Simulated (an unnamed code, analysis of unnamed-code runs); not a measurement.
# A defect in a sheet: Zn_Al in monolayer AlHO2

Question: what does Zn_Al cost in monolayer AlHO2, which spin state does it take, and where do its states lie against the vacuum level? Model: a cell of 96 host atoms with 1 Al taken out and 1 Zn put in, with vacuum above and below.

Calculated with the unnamed code; plane-wave PAW DFT, PBEsol; supercells relaxed in a periodic cell with vacuum, the primitive cell and the final single points with the Coulomb interaction cut along the normal.

Report form: the programs' logs are mostly left out.

### Step 1. The starting structure

The cell holds 96 atoms: 23 Al, 24 H, 48 O and 1 Zn. Cell: a = 11.525 Å, b = 10.978 Å, c = 37.000 Å, α = 90.0°, β = 90.0°, γ = 90.0°. It derives from AlHO2 (AlHO2 monolayer (from Cmc2_1)), repeated 4×3×1. Vacuum lies along c. Nearest the centre at fractional (0.375, 0.510, 0.523): Zn34 at 0.00 Å, O47 at 1.86 Å, O39 at 1.87 Å, O38 at 1.90 Å, O14 at 1.90 Å, O37 at 1.97 Å, O13 at 1.97 Å, H35 at 2.43 Å.

The cell's shortest repeat is 11.0 Å.

### Step 2. The perfect sheet

One layer is cut from the bulk crystal and relaxed, atoms and in-plane cell, with the Coulomb interaction cut along the normal so that the layer doesn't feel its images.

File cell/input.yaml:

```yaml
crystal:
  lattice:
    - [2.876, 0.0, 0.0]
    - [0.0, 3.709, 0.0]
    - [0.0, 0.0, 29.625504]
  atoms:
    - { symbol: Al, position: [0.0, 0.0, 0.4724837] }
    - { symbol: Al, position: [0.5, 0.5, 0.5275163] }
    - { symbol: H, position: [1.0, 0.3696, 0.5949436] }
    - { symbol: H, position: [0.5, 0.8696, 0.4050564] }
    - { symbol: O, position: [1.0, 0.5187, 0.4834324] }
    - { symbol: O, position: [1.0, 0.5156, 0.5694931] }
    - { symbol: O, position: [0.5, 0.0187, 0.5165676] }
    - { symbol: O, position: [0.5, 0.0156, 0.4305069] }
  periodic: [true, true, false]
basis:
  ecutwfc: 420
  xc_grid: 2
hamiltonian:
  xc: pbesol
kpoints:
  mp_grid: { grid: [11, 9, 1] }
scf:
  occupations: { method: fermi_dirac, width: 0.02 }
  max_iter: 100
relax:
  f_tol: 0.005
  max_steps: 60
  cell: {}
output:
  forces: true
checkpoint:
  write: "../cell.run"
  compress: false
  write_wavefunctions: false
  write_every: 100000
```

Started as:

```
$ dft run input.yaml --threads 4 --pin off --max-ram 10362MiB --backend cpu --events-out ev --progress --plain --runs-dir out
```

Elapsed: 82 s, on 4 threads of Intel Xeon Platinum 8259CL at 2.50GHz (Skylake/Cascade Lake), shared host; peak memory 0.8 GiB; 4.7 min of CPU time.

The in-plane vectors went from 2.876 and 3.709 Å, as in the bulk, to 2.881 and 3.659 Å; the layer is 5.26 Å thick between its outer atoms.

### Step 3. Does the sheet stay flat and symmetric?

The defect-free supercell is relaxed from atoms displaced by 0.08 Å at random. A buckling or a charge-density wave of the sheet itself would otherwise be counted to the defect.

File pristine.relax/input.yaml:

```yaml
crystal:
  lattice:
    - [11.5247450029, 0.0, 0.0]
    - [0.0, 10.9784557671, 0.0]
    - [0.0, 0.0, 17.0]
  atoms:
    - { symbol: Al, position: [0.0, 0.0104609689, 0.4503940077] }
    - { symbol: Al, position: [0.125, 0.1771276355, 0.5496059923] }
    - { symbol: H, position: [0.25, 0.103997875, 0.6546071095] }
    - { symbol: H, position: [0.125, 0.2706645417, 0.3453928905] }
[... 86 atom lines left out ...]
    - { symbol: H, position: [1.0, 0.7706645417, 0.6546071095] }
    - { symbol: H, position: [0.875, 0.9373312083, 0.3453928905] }
    - { symbol: O, position: [1.0, 0.8432565097, 0.4706644009] }
    - { symbol: O, position: [1.0, 0.8435846464, 0.6221314857] }
    - { symbol: O, position: [0.875, 0.676589843, 0.5293355991] }
    - { symbol: O, position: [0.875, 0.6769179798, 0.3778685143] }
basis:
  ecutwfc: 420
  xc_grid: 2
hamiltonian:
  xc: pbesol
kpoints:
  mp_grid: { grid: [1, 1, 1] }
scf:
  occupations: { method: fermi_dirac, width: 0.01 }
  max_iter: 100
output:
  forces: true
relax:
  f_tol: 0.015
  max_steps: 100
  random_displacement: { amplitude: 0.08, seed: 10023 }
```

Run time: 70 s. Hardware: 4 threads; peak memory 2.1 GiB.

At the zone centre alone the symmetric supercell lies within 1 meV an atom of the primitive cell's dense mesh.

It returns to the energy of the symmetric cell, so the symmetric sheet is kept as the host.

### Step 4. Band edges against the vacuum level

With the interaction cut along the normal, the potential far from the sheet is the zero of energy, so band edges and defect states of different cells share one scale, as long as a cell has no dipole along the normal.

File host/input.yaml:

```yaml
crystal:
  lattice:
    - [2.8811862507, 0.0, 0.0]
    - [0.0, 3.6594852557, 0.0]
    - [0.0, 0.0, 37.0]
  atoms:
    - { symbol: Al, position: [0.0, 0.0313829066, 0.4772080576] }
    - { symbol: Al, position: [0.5, 0.5313829066, 0.5227919424] }
    - { symbol: H, position: [1.0, 0.311993625, 0.571035699] }
    - { symbol: H, position: [0.5, 0.811993625, 0.428964301] }
    - { symbol: O, position: [1.0, 0.5297695291, 0.4865214815] }
    - { symbol: O, position: [1.0, 0.5307539393, 0.5561144664] }
    - { symbol: O, position: [0.5, 0.0297695291, 0.5134785185] }
    - { symbol: O, position: [0.5, 0.0307539393, 0.4438855336] }
  periodic: [true, true, false]
basis:
  ecutwfc: 420
  xc_grid: 2
hamiltonian:
  xc: pbesol
kpoints:
  mp_grid: { grid: [4, 3, 1] }
  band_path: { path: [VBM, CBM], npoints: 1 }
scf:
  occupations: { method: fixed }
  max_iter: 100
output:
  forces: true
  eigenvalues: true
  write_potential: true
  volumetric_format: npy
```

Wall time 9.5 s (4 threads); peak memory 0.66 GiB; 34 s of CPU time.

The band edges were searched for over the zone, on the density of this mesh. The valence top lies 5.71 eV and the conduction bottom 1.36 eV below the vacuum level: a gap of 4.35 eV.

### Step 5. Relaxing the neutral defect

Atoms start from random displacements, so no symmetry is imposed. The relaxation runs in a plain periodic cell, 19 Å high against 37 Å with the cut-off, with 14 Å between the perfect sheet and its image; that is cheaper, but a defect with a dipole feels the field of its images there. The electron count is odd, and the moment is held at 1 μB.

File q0_M1.relax_smeared/input.yaml:

```yaml
crystal:
  lattice:
    - [11.524745, 0.0, 0.0]
    - [0.0, 10.97845577, 0.0]
    - [0.0, 0.0, 19.0]
  atoms:
    - { symbol: Al, position: [0.0, 0.01046097, 0.45561569] }
    - { symbol: Al, position: [0.125, 0.17712764, 0.54438431] }
[... 2 atom lines left out ...]
    - { symbol: O, position: [0.25, 0.17658984, 0.47375236] }
    - { symbol: O, position: [0.25, 0.17691798, 0.60927554] }
[... 3 atom lines left out ...]
    - { symbol: Al, position: [0.125, 0.51046097, 0.54438431] }
    - { symbol: H, position: [0.25, 0.43733121, 0.63833268] }
    - { symbol: H, position: [0.125, 0.60399788, 0.36166732] }
    - { symbol: O, position: [0.25, 0.50992318, 0.47375236] }
    - { symbol: O, position: [0.25, 0.51025131, 0.60927554] }
    - { symbol: O, position: [0.125, 0.34325651, 0.52624764] }
    - { symbol: O, position: [0.125, 0.34358465, 0.39072446] }
[... 2 atom lines left out ...]
    - { symbol: H, position: [0.25, 0.77066454, 0.63833268] }
[... 1 atom line left out ...]
    - { symbol: O, position: [0.25, 0.84325651, 0.47375236] }
    - { symbol: O, position: [0.25, 0.84358465, 0.60927554] }
    - { symbol: O, position: [0.125, 0.67658984, 0.52624764] }
    - { symbol: O, position: [0.125, 0.67691798, 0.39072446] }
[... 1 atom line left out ...]
    - { symbol: Al, position: [0.375, 0.17712764, 0.54438431] }
[... 1 atom line left out ...]
    - { symbol: H, position: [0.375, 0.27066454, 0.36166732] }
    - { symbol: O, position: [0.5, 0.17658984, 0.47375236] }
    - { symbol: O, position: [0.5, 0.17691798, 0.60927554] }
[... 2 atom lines left out ...]
    - { symbol: Al, position: [0.25, 0.3437943, 0.45561569] }
    - { symbol: Zn, position: [0.375, 0.51046097, 0.54438431] }
    - { symbol: H, position: [0.5, 0.43733121, 0.63833268] }
    - { symbol: H, position: [0.375, 0.60399788, 0.36166732] }
    - { symbol: O, position: [0.5, 0.50992318, 0.47375236] }
    - { symbol: O, position: [0.5, 0.51025131, 0.60927554] }
    - { symbol: O, position: [0.375, 0.34325651, 0.52624764] }
    - { symbol: O, position: [0.375, 0.34358465, 0.39072446] }
    - { symbol: Al, position: [0.25, 0.67712764, 0.45561569] }
    - { symbol: Al, position: [0.375, 0.8437943, 0.54438431] }
    - { symbol: H, position: [0.5, 0.77066454, 0.63833268] }
[... 1 atom line left out ...]
    - { symbol: O, position: [0.5, 0.84325651, 0.47375236] }
    - { symbol: O, position: [0.5, 0.84358465, 0.60927554] }
    - { symbol: O, position: [0.375, 0.67658984, 0.52624764] }
    - { symbol: O, position: [0.375, 0.67691798, 0.39072446] }
[... 8 atom lines left out ...]
    - { symbol: Al, position: [0.5, 0.3437943, 0.45561569] }
    - { symbol: Al, position: [0.625, 0.51046097, 0.54438431] }
[... 1 atom line left out ...]
    - { symbol: H, position: [0.625, 0.60399788, 0.36166732] }
    - { symbol: O, position: [0.75, 0.50992318, 0.47375236] }
    - { symbol: O, position: [0.75, 0.51025131, 0.60927554] }
    - { symbol: O, position: [0.625, 0.34325651, 0.52624764] }
    - { symbol: O, position: [0.625, 0.34358465, 0.39072446] }
    - { symbol: Al, position: [0.5, 0.67712764, 0.45561569] }
[... 5 atom lines left out ...]
    - { symbol: O, position: [0.625, 0.67658984, 0.52624764] }
    - { symbol: O, position: [0.625, 0.67691798, 0.39072446] }
[... 12 atom lines left out ...]
    - { symbol: O, position: [1.0, 0.50992318, 0.47375236] }
    - { symbol: O, position: [1.0, 0.51025131, 0.60927554] }
[... 9 atom lines left out ...]
    - { symbol: O, position: [0.875, 0.67691798, 0.39072446] }
basis:
  ecutwfc: 420
  xc_grid: 2
hamiltonian:
  xc: pbesol
kpoints:
  mp_grid: { grid: [1, 1, 1] }
magnetization:
  spin_polarized: true
  initial_magnetization: 1
  spin_locking: { lock_magnetization: hard }
scf:
  occupations: { method: fermi_dirac, width: 0.01 }
  max_iter: 100
output:
  forces: true
relax:
  f_tol: 0.02
  max_steps: 80
  random_displacement: { amplitude: 0.03, seed: 9973 }
```

It took 10 min on 4 threads; peak memory 3.9 GiB; 38 min of CPU time.

In the next tables energies count from the displaced start, and moves from the positions in the input.

Relaxation path:

| step | energy less that of the first step (eV) | largest force component (eV/Å) |
| --- | --- | --- |
| 1 | 0.0000 | 2.7545 |
| 2 | -0.9931 | 1.0456 |
| 3 | -1.3958 | 0.4941 |
| 4 | -1.4731 | 0.1694 |
| 5 | -1.4783 | 0.1061 |
| 6 | -1.4844 | 0.0587 |
| 7 | -1.4857 | 0.0579 |
| 8 | -1.4868 | 0.0188 |
| 9 | -1.4868 | 0.0188 |

The atoms that moved most (Å, from the sites as typed, ahead of the random displacement, the mean shift of all atoms taken out):

| atom | dx | dy | dz | length |
| --- | --- | --- | --- | --- |
| O14 | -0.181 | 0.008 | 0.155 | 0.238 |
| O38 | 0.179 | 0.002 | 0.152 | 0.235 |
| Zn34 | -0.001 | 0.003 | 0.229 | 0.229 |
| H11 | -0.180 | -0.035 | 0.087 | 0.203 |
| H35 | 0.177 | -0.046 | 0.077 | 0.198 |
| H28 | 0.000 | 0.108 | -0.077 | 0.133 |
| O37 | 0.102 | -0.002 | -0.029 | 0.106 |
| O13 | -0.100 | -0.002 | -0.026 | 0.103 |

Neighbours of the ideal centre at the end:

| atom | distance (Å) |
| --- | --- |
| Zn34 | 0.227 |
| O47 | 1.911 |
| O39 | 1.914 |
| O13 | 2.062 |
| O37 | 2.064 |
| O38 | 2.128 |
| O14 | 2.133 |
| H35 | 2.605 |
| H11 | 2.613 |

All neutral relaxations:

| moment (μB) | filling | outcome | structures computed | largest displacement from the input (Å) | added thickness (Å) | time |
| --- | --- | --- | --- | --- | --- | --- |
| 1 | fixed | not converged | - | - | - | 3.5 min |
| 1 | smeared | converged | 9 | 0.24 | 0.16 | 10 min |

With the common shift of the atoms taken out, the largest displacement is 0.24 Å, and the sheet with its defect is 0.16 Å thicker than the perfect one.

### Step 6. Energies and states on the vacuum scale

Single points with the cut-off give energies without the images along the normal, and levels against the vacuum; the images in the plane remain.

The cell differs from the one that the last finished run ended in (c 19.000 → 37.000 Å).

File q0_M1.point.pbesol/input.yaml:

```yaml
crystal:
  lattice:
    - [11.524745, 0.0, 0.0]
    - [0.0, 10.97845577, 0.0]
    - [0.0, 0.0, 37.0]
  atoms:
    - { symbol: Al, position: [-0.00025472, 0.01062694, 0.47671675] }
    - { symbol: Al, position: [0.1246801, 0.17702043, 0.52268126] }
[... 10 atom lines left out ...]
    - { symbol: O, position: [0.24126648, 0.5099583, 0.48575396] }
[... 20 atom lines left out ...]
    - { symbol: Zn, position: [0.3748397, 0.51094641, 0.52891831] }
[... 2 atom lines left out ...]
    - { symbol: O, position: [0.50871992, 0.50996321, 0.4856682] }
    - { symbol: O, position: [0.51542844, 0.51064488, 0.56014607] }
    - { symbol: O, position: [0.37492239, 0.33975241, 0.5123354] }
[... 7 atom lines left out ...]
    - { symbol: O, position: [0.37493006, 0.68093197, 0.51235117] }
[... 48 atom lines left out ...]
    - { symbol: O, position: [0.87496317, 0.67680762, 0.44343385] }
  periodic: [true, true, false]
basis:
  ecutwfc: 420
  xc_grid: 2
hamiltonian:
  xc: pbesol
kpoints:
  mp_grid: { grid: [1, 1, 1] }
magnetization:
  spin_polarized: true
  initial_magnetization: 1
  spin_locking: { lock_magnetization: hard }
scf:
  occupations: { method: fermi_dirac, width: 0.01 }
  max_iter: 100
output:
  forces: true
  eigenvalues: true
  eigenstates: { localisation: true }
  populations: true
checkpoint:
  write: "../q0_M1.point.pbesol.run"
  compress: false
  write_wavefunctions: false
  write_every: 100000
```

Elapsed: 3.5 min, on 4 threads; peak memory 7.2 GiB; 13 min of CPU time.

With the cut-off the largest force on the relaxed structure is 0.021 eV/Å, so the structure stays at rest.

From eigenstates.tsv, first k-point; energies on the run's zero. The participation number counts the atoms that a state is spread over, of 96; bands count from 0.

| spin | band | energy (eV) | occupation | participation | largest share on | share |
| --- | --- | --- | --- | --- | --- | --- |
| down | 191 | -6.462 | 1.00 | 31.2 | O48 | 0.07 |
| down | 192 | -6.416 | 1.00 | 19.3 | O47 | 0.10 |
| down | 193 | -6.380 | 1.00 | 17.0 | O14 | 0.12 |
| down | 194 | -5.869 | 1.00 | 18.5 | Zn34 | 0.10 |
| down | 195 | -5.614 | 0.60 | 9.4 | O39 | 0.17 |
| down | 196 | -5.605 | 0.40 | 14.2 | O13 | 0.18 |
| down | 197 | -1.385 | 0.00 | 49.0 | H28 | 0.03 |
| down | 198 | -0.929 | 0.00 | 39.0 | H28 | 0.04 |
| down | 199 | -0.130 | 0.00 | 30.3 | H28 | 0.07 |
| down | 200 | -0.118 | 0.00 | 32.6 | H68 | 0.06 |
| down | 201 | -0.035 | 0.00 | 32.1 | H92 | 0.07 |
| up | 191 | -6.507 | 1.00 | 34.6 | O63 | 0.07 |
| up | 192 | -6.477 | 1.00 | 28.1 | O38 | 0.08 |
| up | 193 | -6.475 | 1.00 | 21.8 | O15 | 0.07 |
| up | 194 | -6.022 | 1.00 | 9.4 | Zn34 | 0.15 |
| up | 195 | -5.843 | 1.00 | 10.1 | O39 | 0.17 |
| up | 196 | -5.765 | 1.00 | 26.9 | O37 | 0.07 |
| up | 197 | -1.388 | 0.00 | 49.1 | H28 | 0.03 |
| up | 198 | -0.932 | 0.00 | 39.0 | H28 | 0.04 |
| up | 199 | -0.133 | 0.00 | 30.6 | H28 | 0.07 |
| up | 200 | -0.122 | 0.00 | 32.6 | H68 | 0.06 |
| up | 201 | -0.038 | 0.00 | 32.5 | H92 | 0.06 |

Löwdin populations of the atoms near the centre, and their excess over far atoms of the same element, which can also hold differences between inequivalent host sites (the log counts sites from 0):

| atom | distance from the centre (Å) | electrons | excess |
| --- | --- | --- | --- |
| Zn34 | 0.23 | 10.402 | - |
| O47 | 1.91 | 6.859 | 0.091 |
| O39 | 1.91 | 6.851 | 0.083 |
| O13 | 2.06 | 6.797 | 0.029 |
| O37 | 2.06 | 6.800 | 0.032 |
| O38 | 2.13 | 6.818 | 0.050 |
| O14 | 2.13 | 6.820 | 0.052 |
| H35 | 2.61 | 0.596 | 0.004 |

The largest moments in the atoms' spheres: O13 0.13, O37 0.13, Zn34 0.10, O39 0.09, O47 0.08, O85 0.03 μB.

Formation energy from total energies, with Al (fcc) and Zn (hcp) as references:

| total moment (μB) | formation energy (eV) |
| --- | --- |
| 1 | 6.16 |

### Step 7. Results

| Property | Result |
| --- | --- |
| valence top of the perfect sheet below vacuum | 5.71 eV |
| gap of the perfect sheet (PBEsol) | 4.35 eV |
| largest displacement, common shift taken out | 0.24 Å |
| atoms nearest to the centre | Zn 0.23, O 1.91, O 1.91, O 2.06, O 2.06, O 2.13, O 2.13 Å |
| formation energy, elements as references (PBEsol) | 6.16 eV |
| moment of the lowest state among those obtained | 1 μB |

What this shows: Under PBEsol the neutral defect costs 6.16 eV against the perfect sheet and the elements' reference phases, with the moment held at 1 μB, the only one obtained. Limits: the images lie 11.0 Å apart in the plane; semilocal functionals make the gap too small and spread bound carriers; Kohn–Sham levels are not transition levels, and excitons, strong in sheets, are left out; a free-standing sheet, no substrate.

[Logs are printed without paths, hosts, clocks, repeated set-up lines and the standing remarks that a program may print on its own settings, such as how far it seeks lower states.]

[Hosts, paths, dates, database ids (printed as entryN), source tags and the programs' standing remarks are cut or masked in the printed files.]

[Maps of the electrostatic potential energy from the unnamed code leave out the sawtooth potential of an applied field or a dipole correction, so their vacuum need not be flat.]
